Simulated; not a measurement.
# Vibrations at H_i in BiBrO (P4/nmm)

Which modes are local to H_i in BiBrO (P4/nmm), and how do they shift with mass?

Method: plane-wave PAW DFT, PBEsol; finite-displacement force constants among the atoms nearest to a defect, the others at rest.

## (1) Starting point

The cell holds 145 atoms: 48 Bi, 48 Br, 48 O and 1 H. Its edges and angles: a = 11.715 Å, b = 15.620 Å, c = 16.678 Å, α = 90.0°, β = 90.0°, γ = 90.0°. It derives from BiBrO (space group P4/nmm). Nearest the centre at fractional (0.750, 0.438, 0.714): H145 at 0.59 Å, Br118 at 1.38 Å, Br129 at 2.15 Å, Bi128 at 2.79 Å, Br130 at 3.21 Å, Br22 at 3.21 Å, Br117 at 3.70 Å, Br81 at 3.70 Å. The cell carries charge +1.

The cell's shortest repeat is 11.7 Å.

## (2) Vibrational modes, charge +1

Forces under small displacements give the force constants. A mode that lives on the defect needs only the atoms around it, at up to six displacements each.

The 5 atoms nearest to the defect's light atom are displaced in turn, the others stay at rest.

File phon.qp1/input.yaml:

```yaml
crystal:
  lattice:
    - [11.71522563, 0.0, 0.0]
    - [0.0, 15.62030085, 0.0]
    - [0.0, 0.0, 16.67799547]
  atoms:
    - { symbol: Bi, position: [0.00184209257, 0.1250106075, 0.42270412942] }
    - { symbol: Bi, position: [0.16572363441, -0.0008000546, 0.07648321388] }
[... 16 atom lines left out ...]
    - { symbol: Bi, position: [0.00149635601, 0.37174531803, 0.92690014181] }
[... 2 atom lines left out ...]
    - { symbol: Br, position: [0.0028096053, 0.37542999713, 0.66634885387] }
    - { symbol: O, position: [0.00102021843, 0.25040557996, 0.49836031284] }
[... 5 atom lines left out ...]
    - { symbol: O, position: [-0.00187872944, 0.49925392964, -0.00086830502] }
[... 1 atom line left out ...]
    - { symbol: Bi, position: [0.00296468625, 0.62721990177, 0.92714110452] }
    - { symbol: Bi, position: [0.16794114389, 0.50087416251, 0.57371730025] }
    - { symbol: Br, position: [0.16629550034, 0.49917209961, 0.83318852542] }
    - { symbol: Br, position: [0.00151887896, 0.62583781851, 0.66609134636] }
    - { symbol: O, position: [0.0014974053, 0.50116643991, 0.49743287349] }
[... 32 atom lines left out ...]
    - { symbol: Bi, position: [0.49727419867, 0.24782123623, 0.57252850667] }
    - { symbol: Br, position: [0.49869818222, 0.24922655753, 0.8335938403] }
    - { symbol: Br, position: [0.33397722214, 0.37589393172, 0.66649055171] }
[... 1 atom line left out ...]
    - { symbol: O, position: [0.50213579848, 0.37582092255, 0.5005469617] }
[... 7 atom lines left out ...]
    - { symbol: Bi, position: [0.49871716046, 0.50334499676, 0.57278510755] }
    - { symbol: Br, position: [0.4974300667, 0.49965801853, 0.83332668176] }
[... 2 atom lines left out ...]
    - { symbol: O, position: [0.50047222078, 0.62583268309, 0.49843704555] }
[... 21 atom lines left out ...]
    - { symbol: Br, position: [0.66790298554, 0.12548821147, 0.66682689985] }
[... 2 atom lines left out ...]
    - { symbol: Bi, position: [0.66753536003, 0.37555389421, 0.42414436726] }
[... 4 atom lines left out ...]
    - { symbol: O, position: [0.83240610861, 0.37429910373, 0.00068071591] }
    - { symbol: Bi, position: [0.66303865511, 0.37202881477, 0.9287546999] }
    - { symbol: Bi, position: [0.837493637, 0.24890717861, 0.57301769886] }
    - { symbol: Br, position: [0.83284895138, 0.2482472332, 0.83350655156] }
    - { symbol: Br, position: [0.67348457309, 0.38040886465, 0.68141280271] }
    - { symbol: O, position: [0.66781928518, 0.25144082701, 0.50019192675] }
    - { symbol: O, position: [0.83426075525, 0.37579580081, 0.49955393346] }
[... 4 atom lines left out ...]
    - { symbol: O, position: [0.66599735534, 0.49927165821, 0.00011103543] }
[... 1 atom line left out ...]
    - { symbol: Bi, position: [0.66282218547, 0.62613434249, 0.92665648939] }
    - { symbol: Bi, position: [0.83720856686, 0.50302135431, 0.57091748104] }
    - { symbol: Br, position: [0.82675018988, 0.49464695287, 0.81831068097] }
    - { symbol: Br, position: [0.66740325193, 0.62683969405, 0.6661863508] }
    - { symbol: O, position: [0.66785689635, 0.50076431073, 0.49900415005] }
    - { symbol: O, position: [0.8351497444, 0.62611872496, 0.49775495468] }
[... 7 atom lines left out ...]
    - { symbol: Bi, position: [0.83441064248, 0.75119524907, 0.57357583338] }
    - { symbol: Br, position: [0.83232365945, 0.74962170503, 0.83283906432] }
[... 3 atom lines left out ...]
    - { symbol: H, position: [0.7501278912, 0.43753023724, 0.74974214431] }
  host:
    repeats: [3, 4, 2]
    atoms:
      - { symbol: Bi, position: [0.0, 0.5, 0.84960258] }
      - { symbol: Bi, position: [0.5, 0.0, 0.15039742] }
      - { symbol: Br, position: [0.5, 0.0, 0.66412126] }
      - { symbol: Br, position: [0.0, 0.5, 0.33587874] }
      - { symbol: O, position: [0.0, 0.0, 0.0] }
      - { symbol: O, position: [0.5, 0.5, 0.0] }
total_charge: 1
basis:
  ecutwfc: 420
  xc_grid: 2
hamiltonian:
  xc: pbesol
kpoints:
  mp_grid: { grid: [1, 1, 1] }
scf:
  occupations: { method: fermi_dirac, width: 0.01 }
  max_iter: 60
output: {}
checkpoint:
  read: "../qp1.relax_smeared.run"
  write: "../phon.qp1.run"
  compress: false
  write_wavefunctions: false
  write_every: 100000
phonons:
  supercell: [1, 1, 1]
  displaced_sites: [114, 117, 127, 128, 144]
```

Run with:

```
> dft run input.yaml --threads 4 --pin off --max-ram 15073MiB --backend cpu --events-out ev --progress --plain --runs-dir out
```

Numbers of over 12 decimals in the logs are rounded to 6 here.

What it wrote:

```text
[... repeated set-up lines and file paths are left out, and long positions are rounded to six places ...]
Engine: dft, aarch64-unknown-linux-gnu
Pseudopotentials: kind: paw
Pseudopotential: Bi, paw, valence charge 15, recommended cutoff 420 eV (normal), Bi.paw
Pseudopotential: Br, paw, valence charge 7, recommended cutoff 420 eV (normal), Br.paw
Pseudopotential: O, paw, valence charge 6, recommended cutoff 420 eV (normal), O.paw
Pseudopotential: H, paw, valence charge 1, recommended cutoff 420 eV (normal), H.paw
Functional definition: PBEsol
  exchange = pbesol_x
  correlation = pbesol_c
Crystal: 145 atoms, lattice volume = 3051.996 Å³
Basis set: ecut = 420 eV, 59593 PW (Γ), exchange–correlation on 160×216×240 points (8 copies of the dense FFT grid, shifted against one another)
Bands: 817, of which v1, the nominal top of the filled ones, is band 672 counted from 1 (671 counted from 0)
Symmetry: 1 space group operations
k-points: 1
Non-local potential: Bi, projectors of the file, l = 0: 2, l = 1: 2, l = 2: 2, l = 3: 2
Non-local potential: Br, projectors of the file, l = 0: 2, l = 1: 2, l = 2: 2
Non-local potential: O, projectors of the file, l = 0: 2, l = 1: 2, l = 2: 1
Non-local potential: H, projectors of the file, l = 0: 2, l = 1: 1
PAW form: soft (Blöchl's): semilocal exchange-correlation on the pseudo side does not see the compensation charge
PAW frozen core: Bi, regenerated for the run's functional, and the local potential with it (the file was generated under x = pbe(κ = 0.804, μ = 0.219515), c = pbe(β = 0.066725))
PAW frozen core: Br, regenerated for the run's functional, and the local potential with it (the file was generated under x = pbe(κ = 0.804, μ = 0.219515), c = pbe(β = 0.066725))
PAW frozen core: O, regenerated for the run's functional, and the local potential with it (the file was generated under x = pbe(κ = 0.804, μ = 0.219515), c = pbe(β = 0.066725))
PAW one-centre angular grid: Bi, 590 points (default); XC on 64 Gauss nodes
PAW one-centre angular grid: Br, 110 points (default); XC on 64 Gauss nodes
PAW one-centre angular grid: O, 110 points (default); XC on 64 Gauss nodes
PAW one-centre angular grid: H, 110 points (default); XC on 64 Gauss nodes
Initial density: read from a saved state, or passed on in memory by an earlier SCF of this step, an earlier step, the calling program or the single point that the run made first
Stability of the state it starts from, as read at its close in the unpolarized treatment: not read negative (Ritz values of 1 − χ₀K, real part plus size of imaginary part, from 1.1 to 1.7, by its mixing steps under no symmetry)
Initial wavefunctions: those read from a saved state, or passed on in memory by an earlier step or the calling program
Functional: x = pbesol(κ = 0.804, μ = 0.123457), c = pbesol(β = 0.046)
iter 1 solved again at ethr=1.00e-12 eV; its pass at ethr=3.10e-3 eV (dr2=7.85e-9 eV) is discarded
SCF iter   1: F=—  HF=-745956.867150 eV  |F-HF|=—  |Δ(HF+E_count)|=         —  Δρ=5.07e-7  dr2=7.76e-9  ethr=1.00e-12  ⟨swp⟩=2.0  Hψ=2940  notcnv=0
preconditioner: auto → Resta (q_TF=auto, 2.380 Å⁻¹)  ε∞=3.3  [insulator: Δε(μ)=2.187 eV  Ē_g=16.401 eV  σ=0.010 eV  W_gap=1.00  n_scr=702 (ndim 8)  ℏωp=24.6 eV  f_vac=0.017  D(μ)=0.00/eV (n_scr^D=0)  ε∞_Penn≈3.3]
SCF iter   2: F=—  HF=-745956.867150 eV  |F-HF|=—  |Δ(HF+E_count)|=   2.44e-9  Δρ=3.07e-7  dr2=3.15e-9  ethr=1.00e-12  ⟨swp⟩=2.0  Hψ=818  notcnv=0
SCF iter   3: F=—  HF=-745956.867150 eV  |F-HF|=—  |Δ(HF+E_count)|=   1.86e-9  Δρ=2.75e-7  dr2=2.83e-9  ethr=1.00e-12  ⟨swp⟩=2.0  Hψ=914  notcnv=0
SCF iter   4: F=-745956.867150 eV  HF=-745956.867150 eV  |F-HF|=2.33e-10  |Δ(HF+E_count)|=  1.16e-10  Δρ=4.05e-8  dr2=6.14e-11  ethr=1.00e-12  ⟨swp⟩=4.0  Hψ=2984  notcnv=0
SCF 1 converged in 4 iterations: F = -745956.867150 eV  dr2 = 6.14e-11
[...]
SCF 2 converged in 9 iterations: F = -745956.867120 eV  dr2 = 6.15e-12
[...]
SCF 7 converged in 7 iterations: F = -745956.867119 eV  dr2 = 2.49e-12
[...]
SCF 8 converged in 9 iterations: F = -745956.867139 eV  dr2 = 1.42e-12
[...]
SCF 9 converged in 8 iterations: F = -745956.867137 eV  dr2 = 1.58e-12
[...]
SCF 10 converged in 9 iterations: F = -745956.867139 eV  dr2 = 2.69e-12
[...]
SCF 11 converged in 8 iterations: F = -745956.867137 eV  dr2 = 1.62e-12
[...]
SCF 12 converged in 9 iterations: F = -745956.867135 eV  dr2 = 2.94e-12
[...]
SCF 13 converged in 8 iterations: F = -745956.867139 eV  dr2 = 1.54e-12
[...]
SCF 14 converged in 10 iterations: F = -745956.867144 eV  dr2 = 9.05e-13
[...]
SCF 27 converged in 7 iterations: F = -745956.867117 eV  dr2 = 4.40e-12
[...]
SCF 28 converged in 10 iterations: F = -745956.867122 eV  dr2 = 2.06e-12
[...]
SCF 29 converged in 7 iterations: F = -745956.867116 eV  dr2 = 3.97e-12
[...]
SCF 30 converged in 10 iterations: F = -745956.867116 eV  dr2 = 2.15e-12
[...]
SCF 31 converged in 7 iterations: F = -745956.867117 eV  dr2 = 2.38e-12
SCF converged after 4 iterations
Free energy (F): -745956.867150 eV
Harris-Foulkes:  -745956.867150 eV  (|F-HF|=2.33e-10)
Internal energy: -745956.867150 eV  (E = F + TS)
E sigma→0 (E₀):  -745956.867150 eV
Fermi energy:    8.151802 eV
--- Per-component energies (eV) ---
  E_band       = -5985.549504
  E_kinetic    = 29240.321952
  E_local      = -138898.590473  (includes V_loc(G=0)·N_el)
  E_nonlocal   = 32890.526940
  E_hartree    = 51656.870494
  E_xc         = -23313.381805
  E_vxc        = -16447.484210  (∫ρ·V_xc dr)
  E_paw        = -617500.815123  (= ΣΔE_a)
  E_vpaw       = -16084.158931  (= ΣTr[D̂ρ^β])
  E_aug_tail   = 0.094032  (compensation charges beyond the density's cutoff)
  E_ewald      = -80042.324068
  E_core_change = 10.430902  (= ΣΔE_core)
  E_smearing   = -0.000000  (= −TS)
  E_closure    = 0.000000  (closes the sum)
  E_deformation_potential = 13.986083  (in the stress; not in F)
  Σ components = -745956.867150   (vs F -745956.867150, Δ=0.00e0)
--- Forces (eV/Å), atoms counted from 1 ---
  atom   1  Bi     0.00068672     0.00085481     0.00030318
  atom   2  Bi     0.00055034    -0.00136279     0.00136562
  [... 19 atoms left out ...]
  atom  22  Br    -0.00145923     0.00065521     0.00028542
  [... 58 atoms left out ...]
  atom  81  Br     0.00185939    -0.00108578    -0.00049273
  [... 35 atoms left out ...]
  atom 117  Br    -0.00088489     0.00145297    -0.00046211
  atom 118  Br     0.00051039     0.00045979    -0.00095092
  [... 1 atom left out ...]
  atom 120  O     -0.00069255    -0.00083333     0.00128133
  [... 7 atoms left out ...]
  atom 128  Bi     0.00125632     0.00120514    -0.00033840
  atom 129  Br    -0.00020415    -0.00029049    -0.00103078
  atom 130  Br     0.00092870    -0.00172672     0.00036118
  atom 131  O     -0.00122148    -0.00080517     0.00184853
  [... 13 atoms left out ...]
  atom 145  H      0.00008346     0.00019631     0.00339663
  max |Σ_I F_I| component: 2.64e-7 eV/Å
--- Band table (eV) ---
  k-point 0: bands = ["-15.0344", "-15.0338", "-15.0220", "-15.0214", [... 809 left out ...] "13.7293", "13.8019", "13.8179", "13.8439"]
--- Phonons: 30 displaced members + reference (amplitude 0.0025 Å, Σ member SCF iterations 257) ---
  symmetry images taken by strict's conditions (phonons.symmetry_images: auto; settled by no image being taken that strict refuses)
  force constants formed among 5 of 145 sites (Bi 114, Br 117, Bi 127, Br 128, H 144); the other 140 at rest. The modes move the named sites alone.
  the frequencies, the zero-point energy and the sums are of the block with the acoustic sum rule laid on its rows. Row sums over every site: 2.3e-4 eV/Å² at the most
  transpose residual: 2.9e-5 eV/Å²
  largest component of a force at the reference: 3.4e-3 eV/Å on a named site, 3.7e-3 eV/Å on a site at rest
  frequencies among the named sites at Γ of the cell (cm⁻¹): 60.85 77.08 79.67 80.08 80.84 108.22 108.77 109.94 110.77 116.63 122.53 204.21 579.45 660.45 951.18
  unstable modes among the named sites: 0
  frequencies as built, with no sum rule (cm⁻¹): 60.85 77.08 79.67 80.08 80.84 108.22 108.77 109.94 110.77 116.63 122.53 204.21 579.46 660.44 951.22
  zero-point energy: 0.213915 eV/cell   skipped modes (ω ≤ 0): 0
  not written: the harmonic force-constant file, the file of eigenvectors (these modes' are written with the force constants), the density of states and the dispersion, which are of every site
```

It took 51 min on 4 threads of Arm Neoverse V1, shared host; peak memory 6 GiB; 3.3 h of CPU time.

The column dr2 measures how far the density is from self-consistency, as an energy; F and HF (Harris–Foulkes) agree once it is small.

Frequencies (cm⁻¹): 61, 77, 80, 80, 81, 108, 109, 110, 111, 117, 123, 204, 579, 660, 951.

The highest modes, neighbours within 0.3 cm⁻¹ together, with the atoms that hold the largest share of the mass-weighted motion:

| mode (cm⁻¹) | modes | mostly on | share |
| --- | --- | --- | --- |
| 951 | 1 | H145 | 1.00 |
| 660 | 1 | H145 | 1.00 |
| 579 | 1 | H145 | 0.99 |
| 204 | 1 | 2 Br atoms | 1.00 |
| 123 | 1 | 2 Bi atoms | 0.99 |
| 117 | 1 | 2 Bi atoms | 1.00 |
| 111 | 1 | 2 Bi atoms | 1.00 |
| 110 | 1 | 2 Bi atoms | 1.00 |
| 109 | 1 | 2 Bi atoms | 1.00 |
| 108 | 1 | 2 Bi atoms | 1.00 |
| 81 | 1 | 2 Br atoms | 1.00 |
| 80 | 1 | 2 Br atoms | 0.99 |

Displacements in the mode at 951 cm⁻¹, the longest set to 1:

| atom | x | y | z |
| --- | --- | --- | --- |
| H145 | -0.51 | -0.50 | -0.70 |

The same force constants with one atom's mass changed (harmonic; one of equivalent atoms and modes; a selection: the three modes with most weight on each atom were tried, and rows pass where the shift fits the atom's share). 0.113 u is the muon, whose zero-point motion makes the harmonic value poor.

| atom | mass (u) | new mass (u) | mode (cm⁻¹) | with the new mass (cm⁻¹) | old over new |
| --- | --- | --- | --- | --- | --- |
| H145 | 1.008 | 0.113 | 951 | 2830 | 0.336 |
| H145 | 1.008 | 0.113 | 660 | 1966 | 0.336 |
| H145 | 1.008 | 0.113 | 580 | 1722 | 0.337 |
| H145 | 1.008 | 2.014 | 951 | 675 | 1.410 |
| H145 | 1.008 | 2.014 | 660 | 468 | 1.411 |
| H145 | 1.008 | 2.014 | 580 | 411 | 1.409 |
| H145 | 1.008 | 3.016 | 951 | 553 | 1.721 |
| H145 | 1.008 | 3.016 | 660 | 383 | 1.724 |
| H145 | 1.008 | 3.016 | 580 | 338 | 1.717 |

## (3) Summary of results

```
atoms displaced      : 5
highest modes        : 951, 660, 579, 204 cm⁻¹
highest mode lies on : H145, share 1.00
```

What this shows: The highest mode among the displaced atoms lies at 951 cm⁻¹, with a share of 1.00 on H145. More than 3 % above the host's highest zone-centre mode (508 cm⁻¹, from a linear-response run of the host's unit cell, which may be at another functional or a lower cutoff, so it is good to some per cent) lie 951 cm⁻¹ (H145), 660 cm⁻¹ (H145), 579 cm⁻¹ (H145). A mode above the host's spectrum can't spread into the crystal, and holding atoms can only lower the highest mode, so that one is local unless the host has higher modes off the zone centre. In the relaxed cell the nearest neighbours of H145 are Br118 at 1.70 Å, Br129 at 1.71 Å and Bi128 at 3.31 Å. Deuterium moves the 951 cm⁻¹ mode to 675 cm⁻¹, a ratio of 1.410 against √2 = 1.414 for a hydrogen on a fixed wall. Limits: harmonic modes at zero temperature, the far atoms held, one cell of 145 atoms sampled at the zone centre, and PBEsol's own bond lengths, which move frequencies by a few per cent.

[Logs are printed without paths, hosts, clocks, repeated set-up lines and the standing remarks that a program may print on its own settings, such as how far it seeks lower states.]

[Hosts, paths, dates, database ids (printed as entryN), source tags and the programs' standing remarks are cut or masked in the printed files.]

[For some hosts the program warned that the k-mesh of the response run may be too coarse for force constants and the static dielectric constant; such warnings are not shown here.]
